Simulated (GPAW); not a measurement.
**Al: optical spectrum from first principles**

Aim: the dielectric function of Al, and the optical constants that follow from it.

Calculated with GPAW 26.7.0; DFT, PBE, plane-wave PAW (GPAW data sets), scalar-relativistic, RPA, optical limit.

## (1) Starting point

The structure is cubic, space group Fm-3m (No. 225). Conventional cell: a = 4.050 Å, b = 4.050 Å, c = 4.050 Å, α = 90.00°, β = 90.00°, γ = 90.00°. Nearest to Al lie 12 Al at 2.86 Å.

As a file:

```cif
data_structure
_symmetry_space_group_name_H-M 'Fm-3m'
_symmetry_Int_Tables_number 225
_cell_length_a 4.0496
_cell_length_b 4.0496
_cell_length_c 4.0496
_cell_angle_alpha 90.000
_cell_angle_beta 90.000
_cell_angle_gamma 90.000
_cell_volume 66.41
loop_
_atom_site_label
_atom_site_type_symbol
_atom_site_symmetry_multiplicity
_atom_site_Wyckoff_symbol
_atom_site_fract_x
_atom_site_fract_y
_atom_site_fract_z
_atom_site_occupancy
Al1 Al 4 a 0.00000 0.00000 0.00000 1
```

## (2) Dielectric function, RPA

Local fields let the induced charge screen the field inside the cell, which as a rule lowers ε, most along directions where the density is uneven.

df.py

```python
from gpaw.response.df import DielectricFunction

df = DielectricFunction('full.gpw', frequencies={'type': 'nonlinear', 'domega0': 0.03, 'omega2': 8},
                        ecut=50,
                        eta=0.15,
                        nbands=13,
                        rate=0.05,
                        txt='df.txt')
for direction in ['x']:
    df.get_dielectric_function(xc='RPA', direction=direction, filename=f'df_{direction}.csv')
```

Started as:

```
OMP_NUM_THREADS=1 python df.py
```

Numbers of over 12 decimals in the logs are rounded to 6 here.

Log:

```text
Using integrator: PointIntegrator
NonLinearFrequencyDescriptor(from 0.000 to 50.622 eV, 467 points)
Nonperiodic BCs:  [False False False]
Using integrator: PointIntegrator
NonLinearFrequencyDescriptor(from 0.000 to 50.622 eV, 467 points)
Nonperiodic BCs:  [False False False]
Using integrator: PointIntegrator

Calculating chi0 body with:
    Ground state adapter containing:
    Number of spins: 1
    Number of kpoints: 9261
    Number of irreducible kpoints: 286
    Number of completely occupied states: 1
    Number of partially occupied states: 3

    Linear response parametrization:
    q_c: [0.0, 0.0, 0.0]
    Number of frequency points: 467
    Planewave cutoff: 50.0
    Number of bands: 13
    Number of planewaves: 15
    Broadening (eta): 0.15

Integrating chi0 body.

Symmetries of q_c:
    Direct symmetries (Uq -> q): 48
    Indirect symmetries (TUq -> q): 0
In total 48 allowed symmetries.

286 groups of equivalent kpoints. 96.911781% reduction.

Integral kind: spectral function

Calculating chi0 optical extensions with:
    Ground state adapter containing:
    Number of spins: 1
    Number of kpoints: 9261
    Number of irreducible kpoints: 286
    Number of completely occupied states: 1
    Number of partially occupied states: 3

    Linear response parametrization:
    Number of frequency points: 467
    Planewave cutoff: 50.0
    Number of bands: 13
    Number of planewaves: 15
    Broadening (eta): 0.15
Integrating chi0 head and wings.

Symmetries of q_c:
    Direct symmetries (Uq -> q): 48
    Indirect symmetries (TUq -> q): 0
In total 48 allowed symmetries.

286 groups of equivalent kpoints. 96.911781% reduction.

Integral kind: spectral function wings

Calculating drude chi0 with:
    Number of frequency points:467
    Plasma frequency decay rate: 0.05 eV

    Ground state adapter containing:
    Number of spins: 1
    Number of kpoints: 9261
    Number of irreducible kpoints: 286
    Number of completely occupied states: 1
    Number of partially occupied states: 3

Symmetries of q_c:
    Direct symmetries (Uq -> q): 48
    Indirect symmetries (TUq -> q): 0
In total 48 allowed symmetries.

286 groups of equivalent kpoints. 96.911781% reduction.

Integral kind: intraband
Plasma frequency:
[[11.77+0.j  0.  +0.j  0.  -0.j]
 [ 0.  +0.j 11.77+0.j  0.  -0.j]
 [ 0.  +0.j  0.  -0.j 11.77+0.j]]
```

Run time: 4.7 s. Hardware: 1 thread of Intel Xeon 6975P-C (Granite Rapids), shared host; peak memory 0.18 GiB.

Read-outs, printed or worked out from the files:

```
main peak of the optical conductivity above 1 eV, first axis : 1.455 eV
```

Some rows of df_x.csv (energy; Re and Im without local fields; Re and Im with them):

```text
0.000000, 55400.982965, 0.000000, 55400.215889, 0.000000
0.460735, -603.088550, 150.140835, -603.871811, 149.950286
0.943989, -130.129455, 38.691117, -130.853243, 38.224830
1.451455, -60.278662, 52.991149, -59.244837, 51.250956
1.984998, -31.980568, 20.085111, -31.916105, 18.684161
2.546682, -34.413794, 7.854805, -34.351297, 8.114959
3.138794, -18.073316, 3.188699, -18.042654, 3.085367
3.763875, -15.562832, 3.470195, -15.489212, 3.823773
4.424758, -9.655546, 0.949791, -9.636041, 0.953047
5.124608, -7.272529, 2.051996, -6.936951, 2.180811
5.866977, -5.158430, 0.361423, -5.153933, 0.367521
6.655862, -3.839326, 0.771269, -3.711612, 0.823350
7.495775, -2.754057, 0.185883, -2.750192, 0.191534
8.391833, -2.088822, 0.242357, -2.078572, 0.282902
9.349861, -1.370277, 0.110910, -1.363905, 0.110326
10.376517, -0.958070, 0.079478, -0.955182, 0.084183
11.479449, -0.595886, 0.110775, -0.576393, 0.118795
12.667487, -0.283195, 0.051621, -0.278972, 0.049480
13.950874, -0.067116, 0.031933, -0.065418, 0.032591
```

The Im ε, E ∥ x has structure finer than the step of the table below, so its rows give means over 0.5 eV, whole bins alone (the curve runs from 0.305 to 14.0 eV). Peaks (eV: height): 1.45: 51.3, 2.17: 29.2.

Table of Im ε, E ∥ x by photon energy; means over each step:

```tsv
photon energy (eV)	Im ε, E ∥ x
1.0	35.2
1.5	36.2
2.0	21.6
2.5	11.5
3.0	3.41
3.5	5.05
4.0	2.06
4.5	0.944
5.0	1.59
5.5	0.773
6.0	0.365
6.5	0.636
7.0	0.387
7.5	0.196
8.0	0.269
8.5	0.225
9.0	0.122
9.5	0.130
10.0	0.145
10.5	0.0822
11.0	0.0727
11.5	0.103
12.0	0.0570
12.5	0.0475
13.0	0.0690
13.5	0.0444
```

Re ε, E ∥ x against photon energy:

photon energy (eV), Re ε, E ∥ x and a bar from the least value:
```
      0.5       -514 
      1.0       -117 #######################
      1.5        -65 ##########################
      2.0        -31 ############################
      2.5        -36 ############################
      3.0        -21 #############################
      3.5        -14 #############################
      4.0        -13 #############################
      4.5         -9 #############################
      5.0         -7 ##############################
      5.5         -6 ##############################
      6.0         -5 ##############################
      6.5         -4 ##############################
      7.0         -3 ##############################
      7.5         -3 ##############################
      8.0         -2 ##############################
      8.5         -2 ##############################
      9.0         -2 ##############################
      9.5         -1 ##############################
     10.0         -1 ##############################
     10.5         -1 ##############################
     11.0         -1 ##############################
     11.5         -1 ##############################
     12.0          0 ##############################
     12.5          0 ##############################
     13.0          0 ##############################
     13.5          0 ##############################
```

Refractive index n and extinction k against photon energy:

```tsv
photon energy (eV)	n	k
0.5	2.63	22.8
1.0	1.62	10.9
1.5	2.73	8.54
2.0	1.67	5.82
2.5	0.800	6.07
3.0	0.354	4.57
3.5	0.766	3.80
4.0	0.251	3.61
4.5	0.150	3.03
5.0	0.343	2.57
5.5	0.131	2.53
6.0	0.0787	2.19
6.5	0.173	1.92
7.0	0.0902	1.87
7.5	0.0575	1.66
8.0	0.0908	1.47
8.5	0.0725	1.42
9.0	0.0493	1.26
9.5	0.0555	1.13
10.0	0.0728	1.06
10.5	0.0431	0.950
11.0	0.0403	0.841
11.5	0.0773	0.763
12.0	0.0402	0.679
12.5	0.0384	0.572
13.0	0.0785	0.479
13.5	0.0533	0.396
```

Loss function −Im 1/ε at q → 0, E ∥ x against energy loss; read off at these points:

```tsv
energy loss (eV)	loss function −Im 1/ε at q → 0, E ∥ x
0.5	4.3e-4
1.0	0.00238
1.5	0.00722
2.0	0.0144
2.5	0.00691
3.0	0.00733
3.5	0.0258
4.0	0.0105
4.5	0.0108
5.0	0.0388
5.5	0.0161
6.0	0.0150
6.5	0.0480
7.0	0.0276
7.5	0.0252
8.0	0.0568
8.5	0.0506
9.0	0.0489
9.5	0.0767
10.0	0.119
10.5	0.1000
11.0	0.135
11.5	0.341
12.0	0.255
12.5	0.408
13.0	1.36
13.5	1.66
```

Values under 1 per cm are given as 1. Absorption coefficient, E ∥ x against photon energy:

```tsv
photon energy (eV)	absorption coefficient, E ∥ x (1/cm)
0.492	1.2e6
1.010	1.1e6
1.486	1.3e6
1.985	1.2e6
2.508	1.5e6
3.018	1.4e6
3.510	1.4e6
3.980	1.5e6
4.516	1.4e6
4.981	1.3e6
5.515	1.4e6
6.021	1.3e6
6.494	1.3e6
6.985	1.3e6
7.496	1.3e6
8.026	1.2e6
8.516	1.2e6
9.023	1.1e6
9.483	1.1e6
10.026	1.1e6
10.519	1.0e6
11.029	9.3e5
11.479	8.9e5
12.023	8.2e5
12.504	7.2e5
13.000	6.3e5
13.512	5.4e5
```

From ε follow the optical constants at some laser and lamp lines:

```tsv
wavelength (nm)	n	k	R (%)	1/α
1550	1.53	13.710	96.9	9.0 nm
800	2.26	8.539	89.2	7.5 nm
633	1.49	5.991	85.8	8.4 nm
450	0.42	5.228	94.2	6.8 nm
308	0.24	3.579	93.3	6.8 nm
248	0.34	2.574	83.8	7.7 nm
193	0.14	1.945	88.9	7.9 nm
```

A polished face would reflect 86 % of daylight and look near white (CIE x = 0.302, y = 0.319 under D65).

## (3) Results

```
main peak of the optical conductivity above 1 eV, first axis : 1.45 eV
```

In words: At this level (PBE, RPA) Al is a metal; it reflects 85 % at 550 nm. A polished face would reflect 86 % of daylight and look near white (CIE x = 0.302, y = 0.319 under D65). The carriers' damping of 0.05 eV is typed, not computed; it shapes the response at the lowest energies. The sum runs over mesh points, so small or evenly spaced maxima can still be ripples of the mesh. GPAW's carrier term has the form −ωp²/(ω + i·rate)², which damps like twice the rate and fails at low energy, so the curves leave the lowest energies out.

[Machine, clock and banner lines and Python warnings are left out of the logs.]

[Logs are printed without paths, hosts, clocks, repeated set-up lines and the standing remarks that a program may print on its own settings, such as how far it seeks lower states.]

[Hosts, paths, dates, database ids (printed as entryN), source tags and the programs' standing remarks are cut or masked in the printed files.]
